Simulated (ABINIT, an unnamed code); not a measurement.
# Excitons of AlP (F-43m) on ever denser meshes, part 3 of 3

Aim: the absorption spectrum of AlP (F-43m) with electron-hole interaction, and what each part of the kernel does.

ABINIT 10.8.3 and the unnamed code; PBE and many-body steps on it, plane waves. Known limits of the many-body steps: not at the basis limit; bindings not settled in the k mesh.

So far. Step 13 (Empty states on the mesh, 10×10×10 mesh, 18 bands): On this mesh the gap is 1.614 eV.

**14. Denser, shifted k mesh (10×10×10)**

This step: Bethe-Salpeter equation on PBE with a scissors shift, plane waves, norm-conserving pseudopotentials.

run.abi reads:

```
acell 3*1.0 Angstrom
rprim 
  -0.000000000000 2.736483713000 2.736483713000
  2.736483713000 -0.000000000000 2.736483713000
  2.736483713000 2.736483713000 -0.000000000000
ntypat 2
znucl 13 15
natom 2
typat 1 2
xred 
  0.000000000000 0.000000000000 0.000000000000
  0.750000000000 0.750000000000 0.750000000000
pp_dirpath "pseudos"
pseudos "Al.upf, P.upf"
ecut 18
ngkpt 10 10 10
nshiftk 1
shiftk 0.11 0.21 0.31
kptopt 3
chksymbreak 0
istwfk *1
occopt 1
irdwfk 1
optdriver 99
bs_calctype 1
mbpt_sciss 0.825 eV
bs_loband 3
nband 7
bs_exchange_term 1
bs_coulomb_term 21
bs_coupling 0
bs_algorithm 2
bs_freq_mesh 0 10 0.1 eV
zcut 0.15 eV
ecuteps 3
ecutwfn 12
inclvkb 2
mdf_epsinf 8.09
irdden 1
bs_haydock_niter 300
bs_haydock_tol -0.02 0
indata_prefix "in"
outdata_prefix "out"
tmpdata_prefix "tmp"
```

Launch:

```
OMP_NUM_THREADS=1 mpirun -n 4 abinit run.abi > log
```

Numbers of over 12 decimals in the logs are rounded to 6 here.

The log of the run:

```text
.Version 10.8.3 of ABINIT. v10.8.2 released Aug 2026.

 Symmetries : space group F-4 3 m (#216); Bravais cF (face-center cubic)
[... echo of the input left out ...]
== DATASET  1 ==================================================================
-   mpi_nproc: 4, omp_nthreads: 1 (-1 if OMP is not activated)

--- !DatasetInfo
iteration_state: {dtset: 1, }
dimensions: {natom: 2, nkpt: 1000, mband: 7, nsppol: 1, nspinor: 1, nspden: 1, mpw: 561, }
cutoff_energies: {ecut:  12.0, pawecutdg:  -1.0, }
[...]
0.1000   8.1302   0.0097   7.0828   0.0059   7.7067   0.0080
   0.2000   8.1399   0.0195   7.0887   0.0118   7.7147   0.0161
[...]
0.8000   8.3396   0.0828   7.2087   0.0492   7.8794   0.0679
   0.9000   8.3985   0.0948   7.2437   0.0560   7.9277   0.0776

== END DATASET(S) ==============================================================
================================================================================

 -outvars: echo values of variables after computation  --------
           etotal      0.0000000000E+00
            nband           7
             nkpt        1000
          spgroup         216
 [... the other variables as echoed above ...]

 Calculation completed.
```

Numbers from this step:

```yaml
direct_gap_of_the_transition_levels: 4.109 eV
transitions_in_the_window: 6000
coulomb_term_of_one_mesh_cell: 0.1466 eV
```

**15. Negative scissors**

Changes to run.abi since step 14:

```diff
@@ -15,6 +15,6 @@
 ecut 18
-ngkpt 10 10 10
+ngkpt 6 6 6
 nshiftk 1
-shiftk 0.11 0.21 0.31
-kptopt 3
+shiftk 0 0 0
+kptopt 1
 chksymbreak 0
@@ -25,18 +25,15 @@
 bs_calctype 1
-mbpt_sciss 0.825 eV
+mbpt_sciss -3.0 eV
 bs_loband 3
-nband 7
+nband 6
 bs_exchange_term 1
-bs_coulomb_term 21
+bs_coulomb_term 11
 bs_coupling 0
-bs_algorithm 2
-bs_freq_mesh 0 10 0.1 eV
+bs_algorithm 1
+bs_freq_mesh 0 3 0.05 eV
 zcut 0.15 eV
-ecuteps 3
+ecuteps 4
 ecutwfn 12
 inclvkb 2
-mdf_epsinf 8.09
-irdden 1
-bs_haydock_niter 300
-bs_haydock_tol -0.02 0
+irdscr 1
 indata_prefix "in"
```

The log of the run:

```text
.Version 10.8.3 of ABINIT. v10.8.2 released Aug 2026.

 Symmetries : space group F-4 3 m (#216); Bravais cF (face-center cubic)
[... echo of the input left out ...]
== DATASET  1 ==================================================================
-   mpi_nproc: 4, omp_nthreads: 1 (-1 if OMP is not activated)

--- !DatasetInfo
iteration_state: {dtset: 1, }
dimensions: {natom: 2, nkpt: 16, mband: 6, nsppol: 1, nspinor: 1, nspden: 1, mpw: 568, }
cutoff_energies: {ecut:  12.0, pawecutdg:  -1.0, }
electrons: {nelect:   8.00000000E+00, charge:   0.00000000E+00, occopt:   1.00000000E+00, tsmear:   1.00000000E-02, }

 Exciton: Calculation of dielectric properties by solving the Bethe-Salpeter equation
 in frequency domain and reciprocal space on a transitions basis set.
 Based on a program developed by L. Reining, V. Olevano, F. Sottile,
 S. Albrecht, and G. Onida. Incorporated in ABINIT by M. Giantomassi.

.Using double precision arithmetic ; gwpc =  8

[... cell and pseudopotentials left out ...]
--------------------------------------------------------------------------------

 ==== K-mesh for the wavefunctions ====
 Number of points in the irreducible wedge :    16
[... list of points left out ...]
 Together with 24 symmetry operations and time-reversal symmetry
 yields   216 points in the full Brillouin Zone.

 ==== Q-mesh for the screening function ====
 Number of points in the irreducible wedge :    16
[... list of points left out ...]
 Together with 24 symmetry operations and time-reversal symmetry
 yields   216 points in the full Brillouin Zone.

 vcoul_init : cutoff-mode = AUXILIARY_FUNCTION
 q-points for optical limit:   1
     1)      0.000010    0.000020    0.000030
 setmesh: FFT mesh size selected  =    18x   18x   18
[...]
q = (  0.823023  0.000000  0.823023) [r.l.u.]
 q = (  0.823023  0.823023  0.000000) [r.l.u.]
 Number of electrons calculated from density =    7.9998; Expected =    8.0000
 average of density, n =  0.028925
 r_s =    2.0209
 omega_plasma =   16.4057 [eV]

. Writing resonant excitonic Hamiltonian on file out_BSR; file size=   0.01 [Gb].
 Direct diagonalization of the resonant excitonic Hamiltonian, Matrix size= 864
. Using LAPACK sequential version.
 Excitonic eigenvalues in eV up to n=   32
  -0.01766  -0.01717   0.26336   0.26992   0.27055   0.28055   0.28317   0.28360
   0.30527   0.30610   0.36826   0.36927   0.38847   0.39289   0.39320   0.39609
   0.39794   0.39806   0.39839   0.39860   0.39929   0.39988   0.40027   0.40094
   0.40132   0.40157   0.43109   0.43532   0.43542   0.44043   0.44330   0.44437

 First excitonic eigenvalue=   -0.02 [eV]
 Last  excitonic eigenvalue=    6.66 [eV]

 GW  direct gap       0.00  0.00 [eV]
 EXC direct gap       0.02  0.00 [eV]
 EXC binding energy  -0.02  0.00 [eV]

 Excitonic eigenvalues up to the GW energy gap [eV]

 Macroscopic dielectric function:
 omega [eV] <KS_RPA_nlf>  <GW_RPA_nlf>  <BSE>
   0.0000   8.1988   0.0000  26.0967   0.0000  40.5853   0.0000
   0.0500   8.1998   0.0057  26.1424   0.6065  40.8805   2.8982
   0.1000   8.2026   0.0114  26.2635   1.2611  41.3756   6.5698
[...]
0.4000   8.2597   0.0463  28.5467   6.4520  19.8309  23.1327
   0.4500   8.2761   0.0524  29.1515   8.4791  17.6719  21.0883

 Writing KS-RPA macroscopic dielectric function without local fields to file: out_RPA_NLF_MDF
 Writing GW-RPA macroscopic dielectric function without local fields to file: out_GW_NLF_MDF
 Writing EXC Macroscopic dielectric function to file: out_EXC_MDF

== END DATASET(S) ==============================================================
================================================================================

 -outvars: echo values of variables after computation  --------
           etotal      0.0000000000E+00
            nband           6
             nkpt          16
          spgroup         216
 [... the other variables as echoed above ...]

 Calculation completed.
```

The run ended normally, though the input holds a fault or crude settings.

The fault put into this input: negative scissors.

**16. The runs together**

```
                                   run      mesh  transitions  broadening (eV)  direct gap (eV)  lowest state (eV)  binding (eV)  mesh cell's term (eV)  tallest peak (eV)  height
                              excitons     6×6×6         1944             0.15            4.048              3.806         0.242                  0.237               4.10    28.5
            triplet (no exchange term)     6×6×6         1944             0.15            4.048              3.793         0.255                  0.237                  -       -
                   beyond Tamm-Dancoff     6×6×6          864             0.15            4.048              3.810         0.238                  0.237               4.15    27.5
RPA with local fields (no direct term)     6×6×6         1944             0.15            4.048                  -             -                      -               5.40    34.3
                       model screening     6×6×6         1944             0.15            4.048                  -             -                  0.244               5.00    29.6
        denser, shifted k mesh (8×8×8)     8×8×8         6144             0.15            4.143                  -             -                  0.183               4.80    29.9
     denser, shifted k mesh (10×10×10)  10×10×10         6000             0.15            4.109                  -             -                  0.147               4.70    29.2
```

**17. What came out**

| Quantity | Value |
| --- | --- |
| excitons | lowest state 3.806 eV (not settled in the k mesh) |
| triplet (no exchange term) | lowest state 3.793 eV (not settled in the k mesh) |
| beyond Tamm-Dancoff | lowest state 3.810 eV (not settled in the k mesh) |
| RPA with local fields (no direct term) | tallest peak 5.4 eV |
| model screening | tallest peak 5.0 eV |
| denser, shifted k mesh (8×8×8) | tallest peak 4.8 eV |
| denser, shifted k mesh (10×10×10) | tallest peak 4.7 eV |

**Reading.** On the 6×6×6 mesh the lowest exciton lies at 3.806 eV, 0.242 eV below the direct gap; one cell of the mesh carries a screened Coulomb term of 0.24 eV, so this binding is not shown settled. Triplet (no exchange term), against «excitons (6×6×6)»: the lowest state moves by −0.013 eV (keys changed: bs_exchange_term and bs_freq_mesh). Triplets are dark. Beyond Tamm-Dancoff, against «excitons (6×6×6)»: the lowest state stays within 0.01 eV (keys changed: bs_loband, nband, bs_coupling and bs_freq_mesh). RPA with local fields (no direct term), against «excitons (6×6×6)»: the tallest peak goes from 4.10 eV to 5.40 eV (keys changed: bs_coulomb_term, bs_algorithm, bs_haydock_niter and bs_haydock_tol). Model screening, against «excitons (6×6×6)»: the tallest peak goes from 4.10 eV to 5.00 eV (keys changed: bs_coulomb_term, bs_algorithm, irdscr, mdf_epsinf, irdden, bs_haydock_niter and bs_haydock_tol). Denser, shifted k mesh (8×8×8), against «model screening (6×6×6)»: the tallest peak goes from 5.00 eV to 4.80 eV (keys changed: ngkpt, shiftk, kptopt, nband, ecuteps and the band window). Denser, shifted k mesh (10×10×10), against «denser, shifted k mesh (8×8×8)»: the tallest peak goes from 4.80 eV to 4.70 eV (keys changed: ngkpt, bs_loband, nband and the band window). For «beyond Tamm-Dancoff» the program prints the energy to 0.01 eV alone, so further digits and smaller shifts mean nothing. A rigid shift treats all transitions alike. In the G0W0 table the openings from the upper filled bands to the empty bands at the same k run from +0.91 to +1.03 eV (median +0.98), where the shift is +0.82 eV, so peaks stand off by such differences. Lines within a few meV of each other can be one level split by numerical noise, or distinct levels. Screening is static and electronic alone, and only transitions inside the band window count.

[Paths, hosts, dates, memory and timing lines, banners, echoed tables and standing remarks are left out of the program output.]

[Logs are printed without paths, hosts, clocks, repeated set-up lines and the standing remarks that a program may print on its own settings, such as how far it seeks lower states.]

[Runs of the session that timed out or met a known fault of the program may be left out.]

[Hosts, paths, dates, database ids (printed as entryN), source tags and the programs' standing remarks are cut or masked in the printed files.]

[G0W0 gaps are taken among the corrected bands and points alone; a level outside them can change the order at an edge.]

[Where the unnamed code stands beside ABINIT at settings called matched, ABINIT's density can come from a denser mesh and the files from another edition; pairs whose starting gaps differed by over 0.03 eV were left out, so agreement reads better than it is.]
